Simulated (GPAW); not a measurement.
Two runs on SrLi2SnS4 (I-42m).

```xyz
8
Lattice="-3.3295 3.3295 3.9590 3.3295 -3.3295 3.9590 3.3295 3.3295 -3.9590" Properties=species:S:1:pos:R:3 pbc="T T T"
Li    3.3295    0.0000    1.9795
Li    0.0000    3.3295    1.9795
Sr    0.0000    0.0000    3.9590
Sn    0.0000    0.0000    0.0000
S     1.3757    1.3757   -1.3567
S    -1.9538    1.9538    5.3157
S     1.9538    1.9538    2.6023
S     1.9538   -1.9538    5.3157
```

The cell and positions come from the Crystallography Open Database and are kept as given unless a step says otherwise.

The first (GPAW, G0W0 on PBE, PAW, 2×2×2 mesh, 185 bands, screening to 60 eV, Godby-Needs plasmon pole) moved the gap on the mesh from 2.68 eV to 4.12 eV.

Q: What gap does the second give (GPAW, G0W0 on PBE, PAW, 2×2×2 mesh, 185 bands, screening to 60 eV, full frequency, Hilbert transform)?

4.10 eV, that is −0.02 eV from the first. These two treatments agree here; that need not hold for other pole counts or grids.

These stock PAW sets were not made for GW.

In the G0W0 run levels were corrected at 2 k points alone, so a gap called «on the mesh» is the least over those, and an edge elsewhere would be missed.

Wall times in the study that this comes from, which may hold more runs than are used here (GPAW, PBE, SrLi2SnS4, 8 atoms, cutoff 600 eV), all on 4 MPI ranks of Arm Neoverse V2, shared host:

| run | k-mesh | bands | screening cutoff | frequencies | wall time |
| --- | --- | --- | --- | --- | --- |
| SCF | 6×6×6 | – | – | – | 75 s |
| states at fixed density | 2×2×2 | 408 | – | – | 2.9 min |
| G0W0 | 2×2×2 | 185 | 60 eV | plasmon pole | 30 s |
| G0W0 | 2×2×2 | 185 | 60 eV | full frequency | 62 s |

Each time is that of one step. Some steps read the files of earlier runs, which need not all be listed here.

[Paths, hosts, dates, memory and timing lines, banners, echoed tables and standing remarks are left out of the program output.]

[Logs are printed without paths, hosts, clocks, repeated set-up lines and the standing remarks that a program may print on its own settings, such as how far it seeks lower states.]

[Runs of the session that timed out or met a known fault of the program may be left out.]

[Hosts, paths, dates, database ids (printed as entryN), source tags and the programs' standing remarks are cut or masked in the printed files.]
